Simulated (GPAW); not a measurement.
# Monolayer TaSeS: surface electronic structure, part 2 of 3

Wanted: the bands by layer, the work function or ionisation potential, and valence spectra of monolayer TaSeS. Spin–orbit coupling is left out of the bands unless a step names it.

GPAW 26.7.0; DFT, PBEsol, PAW datasets of GPAW, plane waves, scalar-relativistic.

So far, work function, upper face (eV): step 3 (relaxing the atoms) 5.05.

### Step 4. Bands by layer (continued)

The DOS has structure finer than the step of the table below, so its rows give means over 0.5 eV, whole bins alone (the curve runs from -16 to 4.6 eV). Peaks (eV: height): -13.20: 5.08, -4.90: 4.46, -3.70: 5.67, -2.80: 2.88, -2.40: 3.25, 2.10: 3.02, 4.00: 2.77.

DOS against E, zero at the Fermi level; means over each step:

| E (eV) | DOS (states/eV/cell) |
| --- | --- |
| -15.5 | 0 |
| -15.0 | 0.0421 |
| -14.5 | 0.487 |
| -14.0 | 0.678 |
| -13.5 | 2.27 |
| -13.0 | 3.98 |
| -12.5 | 0.548 |
| -12.0 | 0 |
| -11.5 | 0 |
| -11.0 | 0 |
| -10.5 | 0 |
| -10.0 | 0 |
| -9.5 | 0 |
| -9.0 | 0 |
| -8.5 | 0 |
| -8.0 | 0 |
| -7.5 | 0 |
| -7.0 | 0.0189 |
| -6.5 | 0.630 |
| -6.0 | 1.43 |
| -5.5 | 1.75 |
| -5.0 | 3.31 |
| -4.5 | 1.93 |
| -4.0 | 3.72 |
| -3.5 | 3.47 |
| -3.0 | 1.96 |
| -2.5 | 2.68 |
| -2.0 | 1.97 |
| -1.5 | 0.848 |
| -1.0 | 0.603 |
| -0.5 | 1.15 |
| 0.0 | 1.65 |
| 0.5 | 1.11 |
| 1.0 | 1.82 |
| 1.5 | 1.98 |
| 2.0 | 2.12 |
| 2.5 | 1.81 |
| 3.0 | 0.765 |
| 3.5 | 2.49 |
| 4.0 | 2.32 |

Electrostatic potential energy averaged over the atom's compensation charge by atom:

| atom | electrostatic potential energy averaged over the atom's compensation charge (eV) |
| --- | --- |
| S1 | -188 |
| Ta2 | -93 |
| Se3 | -183 |

States with weight above 0.08 nearest the zero at K of the zone, within the window kept, -6.6 to 1.7 eV (levels that the program groups as degenerate share a row):

| E (eV) | weight, total | weight, top | weight, middle | weight, bottom | spin |
| --- | --- | --- | --- | --- | --- |
| -3.46 | 1.00 | 0.01 | 0.29 | 0.51 | down |
| -3.46 | 1.00 | 0.01 | 0.29 | 0.51 | up |
| -3.44 | 1.00 | 0.38 | 0.02 | 0.41 | down |
| -3.44 | 1.00 | 0.38 | 0.02 | 0.41 | up |
| 1.21 | 1.00 | 0.10 | 0.58 | 0.04 | down |
| 1.21 | 1.00 | 0.10 | 0.58 | 0.04 | up |
| 1.47 | 1.00 | 0.19 | 0.43 | 0.15 | down |
| 1.47 | 1.00 | 0.19 | 0.43 | 0.15 | up |
| 1.51 | 1.00 | 0.13 | 0.38 | 0.28 | down |
| 1.52 | 1.00 | 0.13 | 0.38 | 0.28 | up |

States with weight above 0.08 nearest the zero at Γ of the zone, within the window kept, -6.6 to 1.7 eV (levels that the program groups as degenerate share a row):

| E (eV) | weight, total | weight, top | weight, middle | weight, bottom | spin |
| --- | --- | --- | --- | --- | --- |
| -3.71 | 2.00 | 0.58 | 0.63 | 0.19 | down |
| -3.71 | 2.00 | 0.58 | 0.63 | 0.19 | up |
| -2.58 | 1.00 | 0.25 | 0.10 | 0.36 | down |
| -2.58 | 1.00 | 0.25 | 0.10 | 0.36 | up |
| -0.39 | 2.00 | 0.62 | 0.10 | 0.86 | down |
| -0.39 | 2.00 | 0.62 | 0.10 | 0.86 | up |
| 0.05 | 2.00 | 0.20 | 0.88 | 0.15 | down |
| 0.05 | 2.00 | 0.20 | 0.88 | 0.15 | up |
| 0.36 | 1.00 | 0.32 | 0.17 | 0.18 | down |
| 0.36 | 1.00 | 0.32 | 0.17 | 0.18 | up |

States with weight above 0.08 nearest the zero at M of the zone, within the window kept, -6.6 to 1.7 eV (levels that the program groups as degenerate share a row):

| E (eV) | weight, total | weight, top | weight, middle | weight, bottom | spin |
| --- | --- | --- | --- | --- | --- |
| -4.18 | 1.00 | 0.36 | 0.27 | 0.18 | down |
| -4.18 | 1.00 | 0.36 | 0.27 | 0.18 | up |
| -3.74 | 1.00 | 0.40 | 0.13 | 0.14 | down |
| -3.74 | 1.00 | 0.40 | 0.13 | 0.14 | up |
| -2.77 | 1.00 | 0.22 | 0.18 | 0.38 | down |
| -2.77 | 1.00 | 0.22 | 0.18 | 0.38 | up |
| -1.74 | 1.00 | 0.24 | 0.07 | 0.45 | down |
| -1.74 | 1.00 | 0.24 | 0.07 | 0.45 | up |
| -1.06 | 1.00 | 0.30 | 0.25 | 0.14 | down |
| -1.06 | 1.00 | 0.30 | 0.25 | 0.14 | up |

The largest force component on a free atom is 0.005 eV/Å, so the atoms are at rest for these settings too. The starting moments died away, so the state found is non-magnetic.

### Step 5. Core holes

System of this step: TaSeS. The cell holds 12 atoms: 4 S, 4 Ta and 4 Se. Cell: a = 6.867 Å, b = 6.867 Å, c = 18.210 Å, α = 90.0°, β = 90.0°, γ = 120.0°. It derives from TaSeS. How the cell was made: sheets cut from a layered crystal; 1 sheet. Regions: L1, 4 atoms (4 S); L2, 4 atoms (4 Ta); L3, 4 atoms (4 Se). Vacuum lies along c.

One site of each element is chosen, so the run gives levels and no shifts between sites. Each chosen atom gets a core hole in a self-consistent pass of its own, in a cell repeated 2×2×1 to part the hole from its images.

The input, run.py:

```python
import json
import numpy as np
from ase import Atoms
from ase.parallel import paropen
from gpaw import GPAW, PW, FermiDirac, Mixer, MixerDif, setup_paths

setup_paths.insert(0, '.')
atoms = Atoms(['S', 'S', 'S', 'S', 'Ta', 'Ta', 'Ta', 'Ta', 'Se', 'Se', 'Se', 'Se'],
              cell=[[6.866656, 0.0, 0.0], [-3.433328, 5.946698, 0.0], [0.0, 0.0, 18.210132]],
              scaled_positions=[[0.166667, 0.333333, 0.58621], [0.166667, 0.833333, 0.58621], [0.666667, 0.333333, 0.58621], [0.666667, 0.833333, 0.58621], [0.0, 0.0, 0.505586], [0.0, 0.5, 0.505586], [0.5, 0.0, 0.505586], [0.5, 0.5, 0.505586], [0.333333, 0.166667, 0.413793], [0.333333, 0.666667, 0.413793], [0.833333, 0.166667, 0.413793], [0.833333, 0.666667, 0.413793]],
              pbc=(True, True, False),
              magmoms=[0.0, 0.0, 0.0, 0.0, -0.6, -0.6, -0.6, -0.6, 0.0, 0.0, 0.0, 0.0])
params = dict(mode=PW(420),
              xc='PBEsol',
              kpts={'size': (6, 6, 1), 'gamma': True},
              occupations=FermiDirac(0.05),
              nbands=-8,
              maxiter=200,
              txt='gs.txt',
              mixer=MixerDif(0.05, 8, 80),
              poissonsolver={'dipolelayer': 'xy'})
atoms.calc = calc = GPAW(**params)
atoms.get_potential_energy()
ef = calc.get_fermi_level()
nk, ns = len(calc.get_ibz_k_points()), calc.get_number_of_spins()
out = dict(free=atoms.get_potential_energy(force_consistent=True), ef=ef, nel=calc.get_number_of_electrons(), cell=atoms.cell[:], frac=atoms.get_scaled_positions(wrap=False),
           eig=[[calc.get_eigenvalues(k, s) for k in range(nk)] for s in range(ns)], forces=atoms.get_forces(apply_constraint=False), moments=atoms.get_magnetic_moments())
out['v'] = calc.get_electrostatic_potential().mean(axis=(0, 1))
out['site_potential'] = calc.get_atomic_electrostatic_potentials()
e0 = out['free'] + calc.get_reference_energy()
out['levels'] = {}
for i in [0, 4, 8]:
    hole = atoms.copy()
    hole.calc = GPAW(**{**params, 'charge': -1, 'txt': f'hole{i}.txt', 'setups': {**params.get('setups', {}), i: 'hole' + params.get('setups', {}).get(atoms[i].symbol, '')}})
    out['levels'][i] = hole.get_potential_energy(force_consistent=True) + hole.calc.get_reference_energy() - e0
    with paropen('out.json', 'w') as f:
        json.dump(out, f, default=lambda a: a.tolist())
```

Started as:

```bash
gpaw-setup -f PBEsol S > setup.log
gpaw-setup -f PBEsol Ta > setup.log
gpaw-setup -f PBEsol Se > setup.log
gpaw-setup -f PBEsol --core-hole=3d,1.0 --name=hole Se > setup.log
gpaw-setup -f PBEsol --core-hole=4f,1.0 --name=hole Ta > setup.log
gpaw-setup -f PBEsol --core-hole=2p,1.0 --name=hole S > setup.log
OMP_NUM_THREADS=1 mpirun -n 4 gpaw python run.py > run.log
```

Wall time 42 min (4 MPI ranks of Arm Neoverse V1, shared host); 2.8 h of CPU time.

This step gave:

```yaml
free_energy: -86.2009 eV
fermi_energy: -0.6345 eV
```

Levels are total-energy differences with one electron taken from the core. The electron goes to the Fermi level, so the difference is a binding energy from E_F. The hole's nearest image is 6.9 Å away.

| atom | region | shell | level (eV) | shift (eV) | j lines (eV) | doubts |
| --- | --- | --- | --- | --- | --- | --- |
| S1 | layer 1 | 2p | 161.57 | - | - | - |
| Ta5 | layer 2 | 4f | 24.39 | - | - | - |
| Se9 | layer 3 | 3d | 53.90 | - | - | - |

Levels of p, d and f shells are means over their two j lines, weighted by degeneracy; the splitting comes from the atom's own solve. 

### Step 6. Before relaxation

System of this step: TaSeS. The cell holds 3 atoms: 1 S, 1 Ta and 1 Se. Cell: a = 3.433 Å, b = 3.433 Å, c = 18.210 Å, α = 90.0°, β = 90.0°, γ = 120.0°. It derives from TaSeS. How the cell was made: sheets cut from a layered crystal; 1 sheet. Regions: L1, 1 atom (1 S); L2, 1 atom (1 Ta); L3, 1 atom (1 Se). Vacuum lies along c.

The unrelaxed cell shows how much of the result comes from relaxation.

The input, run.py:

```python
import json
import numpy as np
from ase import Atoms
from ase.parallel import paropen
from gpaw import GPAW, PW, FermiDirac, Mixer, MixerDif, setup_paths

setup_paths.insert(0, '.')
atoms = Atoms(['S', 'Ta', 'Se'],
              cell=[[3.433328, 0.0, 0.0], [-1.716664, 2.973349, 0.0], [0.0, 0.0, 18.210132]],
              scaled_positions=[[0.333333, 0.666667, 0.588141], [0.0, 0.0, 0.505586], [0.666667, 0.333333, 0.411859]],
              pbc=(True, True, False),
              magmoms=[0.0, -0.6, 0.0])
params = dict(mode=PW(420),
              xc='PBEsol',
              kpts={'size': (12, 12, 1), 'gamma': True},
              occupations=FermiDirac(0.05),
              nbands=-8,
              maxiter=200,
              txt='gs.txt',
              mixer=MixerDif(0.05, 8, 80),
              poissonsolver={'dipolelayer': 'xy'})
atoms.calc = calc = GPAW(**params)
atoms.get_potential_energy()
ef = calc.get_fermi_level()
nk, ns = len(calc.get_ibz_k_points()), calc.get_number_of_spins()
out = dict(free=atoms.get_potential_energy(force_consistent=True), ef=ef, nel=calc.get_number_of_electrons(), cell=atoms.cell[:], frac=atoms.get_scaled_positions(wrap=False),
           eig=[[calc.get_eigenvalues(k, s) for k in range(nk)] for s in range(ns)], forces=atoms.get_forces(apply_constraint=False), moments=atoms.get_magnetic_moments())
out['v'] = calc.get_electrostatic_potential().mean(axis=(0, 1))
out['site_potential'] = calc.get_atomic_electrostatic_potentials()
dos = calc.dos(shift_fermi_level=False)
e = ef + np.arange(-30, 12, 0.05)
out['e'], out['dos'] = e - ef, dos.raw_dos(e, width=0.15)
kpts = [[0.333333, 0.333333, 0.0], [0.316667, 0.316667, 0.0], [0.3, 0.3, 0.0], [0.283333, 0.283333, 0.0], ..., [0.35, 0.3, 0.0]]  # list cut here
bands = calc.fixed_density(kpts=kpts, symmetry='off', txt='bands.txt', convergence={'bands': -2})
out['band_e'] = [[bands.get_eigenvalues(k, s) for k in range(len(kpts))] for s in range(ns)]
bands.write('bands.gpw', mode='all')
with paropen('out.json', 'w') as f:
    json.dump(out, f, default=lambda a: a.tolist())
```

Started as:

```bash
gpaw-setup -f PBEsol S > setup.log
gpaw-setup -f PBEsol Ta > setup.log
gpaw-setup -f PBEsol Se > setup.log
OMP_NUM_THREADS=1 mpirun -n 4 gpaw python run.py > run.log
```

Run time: 2.5 min. Hardware: 4 MPI ranks; 9.9 min of CPU time.

Numbers from this step:

* free energy: -21.53 eV
* Fermi energy: -0.6515 eV
* work function, upper face: 5.085 eV
* work function, lower face: 4.683 eV
* DOS at the Fermi level: 1.725 states/eV/cell

A(k,E), total, spin up over k along the path and E. Zero: Fermi level.

Values in eV⁻¹, 12 rows by 16 columns, each cell a mean:
```
2.11 1.51 0.97 0.79 1.33 1.11 0.37 0.70 1.76 1.43 0.46 0.17 0.12 0.16 0.38 1.83
0.28 0.74 1.26 1.41 1.42 2.06 2.74 2.41 0.90 0.29 0.15 0.11 0.10 0.20 0.85 0.37
0.10 0.13 0.21 0.37 0.45 0.79 2.36 1.53 0.92 0.99 0.56 0.30 0.27 0.83 0.30 0.10
0.08 0.10 0.14 0.25 0.60 1.42 0.59 1.20 1.15 0.82 1.02 1.26 1.24 0.36 0.11 0.08
0.13 0.18 0.56 1.13 1.67 1.35 0.39 0.77 1.55 1.56 1.25 1.00 1.01 0.61 0.18 0.13
0.56 1.02 1.12 1.37 1.33 0.74 1.12 0.91 0.99 0.68 1.00 1.15 1.14 1.65 1.14 0.58
2.66 2.15 1.86 1.28 1.22 1.37 1.89 1.66 1.21 1.58 1.19 1.36 1.31 1.38 2.15 2.65
0.87 1.53 1.46 1.32 0.97 0.86 0.36 0.59 1.02 1.08 1.44 1.28 1.41 1.43 1.49 0.90
2.29 1.40 1.74 1.81 0.92 0.24 0.15 0.18 0.46 1.35 1.29 1.02 0.94 0.97 1.13 2.20
0.76 0.97 0.53 0.27 0.67 0.92 0.82 0.88 0.89 0.48 0.77 0.70 0.30 0.40 0.93 0.80
0.12 0.13 0.10 0.08 0.10 0.19 0.32 0.26 0.13 0.09 0.12 0.55 0.92 0.84 0.34 0.13
0.05 0.05 0.05 0.04 0.04 0.05 0.06 0.05 0.05 0.04 0.05 0.08 0.12 0.10 0.07 0.06
```
Columns: k along the path (Å⁻¹) from 0 to 2.89; rows upwards: E (eV) from -7.7 to 1.50.

Peaks of A(k,E) at the labelled points: for each region the eleven nearest the zero at most, each over 6 % of that point's highest, and the highest may be left out; weight and spread sum the levels within three half widths or 0.3 eV, so near peaks share levels. Peaks of the spectral function, the first 40 of 58 rows:

| point | weight on | E (eV) | A (1/eV) | weight near the peak | rms spread of levels (eV) |
| --- | --- | --- | --- | --- | --- |
| K | total | -5.1 | 7.066 | 6 | 0.137 |
| K | total | -3.44 | 9.453 | 6 | 0.033 |
| K | total | 1.4 | 8.908 | 6 | 0.056 |
| K | top | -5.16 | 2.672 | 1.919 | 0.085 |
| K | top | -3.46 | 2.975 | 1.901 | 0.036 |
| K | top | 1.42 | 1.296 | 0.854 | 0.049 |
| K | middle | -5.02 | 0.866 | 0.69 | 0.13 |
| K | middle | -3.44 | 1.585 | 1.007 | 0.033 |
| K | middle | 1.4 | 4.136 | 2.816 | 0.058 |
| K | bottom | -4.96 | 2.009 | 1.668 | 0.161 |
| K | bottom | -3.42 | 3.101 | 1.93 | 0.014 |
| K | bottom | 1.44 | 1.491 | 0.953 | 0.033 |
| Γ | total | -6.08 | 3.246 | 2 | 0 |
| Γ | total | -3.5 | 6.596 | 4 | 0 |
| Γ | total | -2.6 | 3.599 | 2 | 0 |
| Γ | total | -0.3 | 7.932 | 10 | 0.242 |
| Γ | total | 0.14 | 9.715 | 10 | 0.242 |
| Γ | top | -6.08 | 0.89 | 0.548 | 0 |
| Γ | top | -3.5 | 1.988 | 1.212 | 0 |
| Γ | top | -2.6 | 0.936 | 0.513 | 0 |
| Γ | top | -0.3 | 2.257 | 2.303 | 0.265 |
| Γ | top | 0.2 | 1.756 | 2.303 | 0.265 |
| Γ | middle | -6.08 | 1.21 | 0.751 | 0 |
| Γ | middle | -3.5 | 1.999 | 1.235 | 0 |
| Γ | middle | -2.62 | 0.417 | 0.187 | 0 |
| Γ | middle | 0.14 | 3.267 | 2.322 | 0.136 |
| Γ | bottom | -6.08 | 0.677 | 0.418 | 0 |
| Γ | bottom | -3.5 | 0.679 | 0.379 | 0 |
| Γ | bottom | -2.6 | 1.218 | 0.727 | 0 |
| Γ | bottom | -0.3 | 2.954 | 2.427 | 0.231 |
| M | total | -6.52 | 3.28 | 2 | 0 |
| M | total | -4.78 | 3.646 | 2 | 0 |
| M | total | -4.12 | 3.97 | 4 | 0.27 |
| M | total | -3.6 | 3.905 | 4 | 0.27 |
| M | total | -2.76 | 3.613 | 2 | 0 |
| M | total | -1.64 | 3.742 | 4 | 0.276 |
| M | total | -1.1 | 3.67 | 4 | 0.276 |
| M | top | -6.52 | 0.957 | 0.581 | 0 |
| M | top | -4.78 | 1.209 | 0.66 | 0 |
| M | top | -4.12 | 1.407 | 1.527 | 0.269 |

From the Fermi level. The planar mean, electrostatic potential by z:

z (Å), planar mean, electrostatic potential (eV) and a bar from the least value:
```
        0        4.9 ##############################
        1        4.7 #############################
        2        4.7 #############################
        3        4.7 #############################
        4        4.7 #############################
        5        4.7 #############################
        6        4.2 #############################
        7       -5.6 ################
        8       -7.8 #############
        9      -17.9 
       10       -6.9 ##############
       11       -9.4 ###########
       12        4.4 #############################
       13        5.1 ##############################
       14        5.1 ##############################
       15        5.1 ##############################
       16        5.1 ##############################
       17        5.1 ##############################
       18        5.0 ##############################
```

The DOS has structure finer than the step of the table below, so its rows give means over 0.5 eV, whole bins alone (the curve runs from -15.9 to 4.6 eV). Peaks (eV: height): -13.10: 4.89, -4.90: 4.59, -3.60: 5.03, -2.70: 3.04, -2.30: 3.28, 2.10: 2.91, 2.50: 2.67.

The DOS by E, zero at the Fermi level; means over each step:

| E (eV) | DOS (states/eV/cell) |
| --- | --- |
| -15.5 | 0 |
| -15.0 | 0.00735 |
| -14.5 | 0.389 |
| -14.0 | 0.646 |
| -13.5 | 1.71 |
| -13.0 | 4.23 |
| -12.5 | 1.02 |
| -12.0 | 1.5e-4 |
| -11.5 | 0 |
| -11.0 | 0 |
| -10.5 | 0 |
| -10.0 | 0 |
| -9.5 | 0 |
| -9.0 | 0 |
| -8.5 | 0 |
| -8.0 | 0 |
| -7.5 | 0 |
| -7.0 | 0.00240 |
| -6.5 | 0.451 |
| -6.0 | 1.28 |
| -5.5 | 1.73 |
| -5.0 | 3.06 |
| -4.5 | 2.06 |
| -4.0 | 3.23 |
| -3.5 | 4.02 |
| -3.0 | 2.23 |
| -2.5 | 2.62 |
| -2.0 | 1.95 |
| -1.5 | 0.995 |
| -1.0 | 0.669 |
| -0.5 | 1.16 |
| 0.0 | 1.67 |
| 0.5 | 1.11 |
| 1.0 | 1.88 |
| 1.5 | 1.95 |
| 2.0 | 1.96 |
| 2.5 | 1.88 |
| 3.0 | 1.13 |
| 3.5 | 2.56 |
| 4.0 | 2.22 |

Levels are drawn here with a half width of 0.2 eV, so heights of A(k,E) don't compare between steps with other widths.

The two runs compared:

| quantity | this run | base run | difference |
| --- | --- | --- | --- |
| work function, upper face (eV) | 5.0847 | 5.052 | 0.0327 |
| work function, lower face (eV) | 4.6825 | 4.6784 | 0.00410 |
| DOS at the Fermi level (states/eV/cell) | 1.725 | 1.687 | 0.0380 |

The two runs differ clearly in the work function, upper face: 5.08 eV against 5.05 eV.

[end of part 2 of 3]

[Logs are printed without paths, hosts, clocks, repeated set-up lines and the standing remarks that a program may print on its own settings, such as how far it seeks lower states.]

[Hosts, paths, dates, database ids (printed as entryN), source tags and the programs' standing remarks are cut or masked in the printed files.]

[Maps of the electrostatic potential energy from the unnamed code leave out the sawtooth potential of an applied field or a dipole correction, so their vacuum need not be flat; work functions include it.]
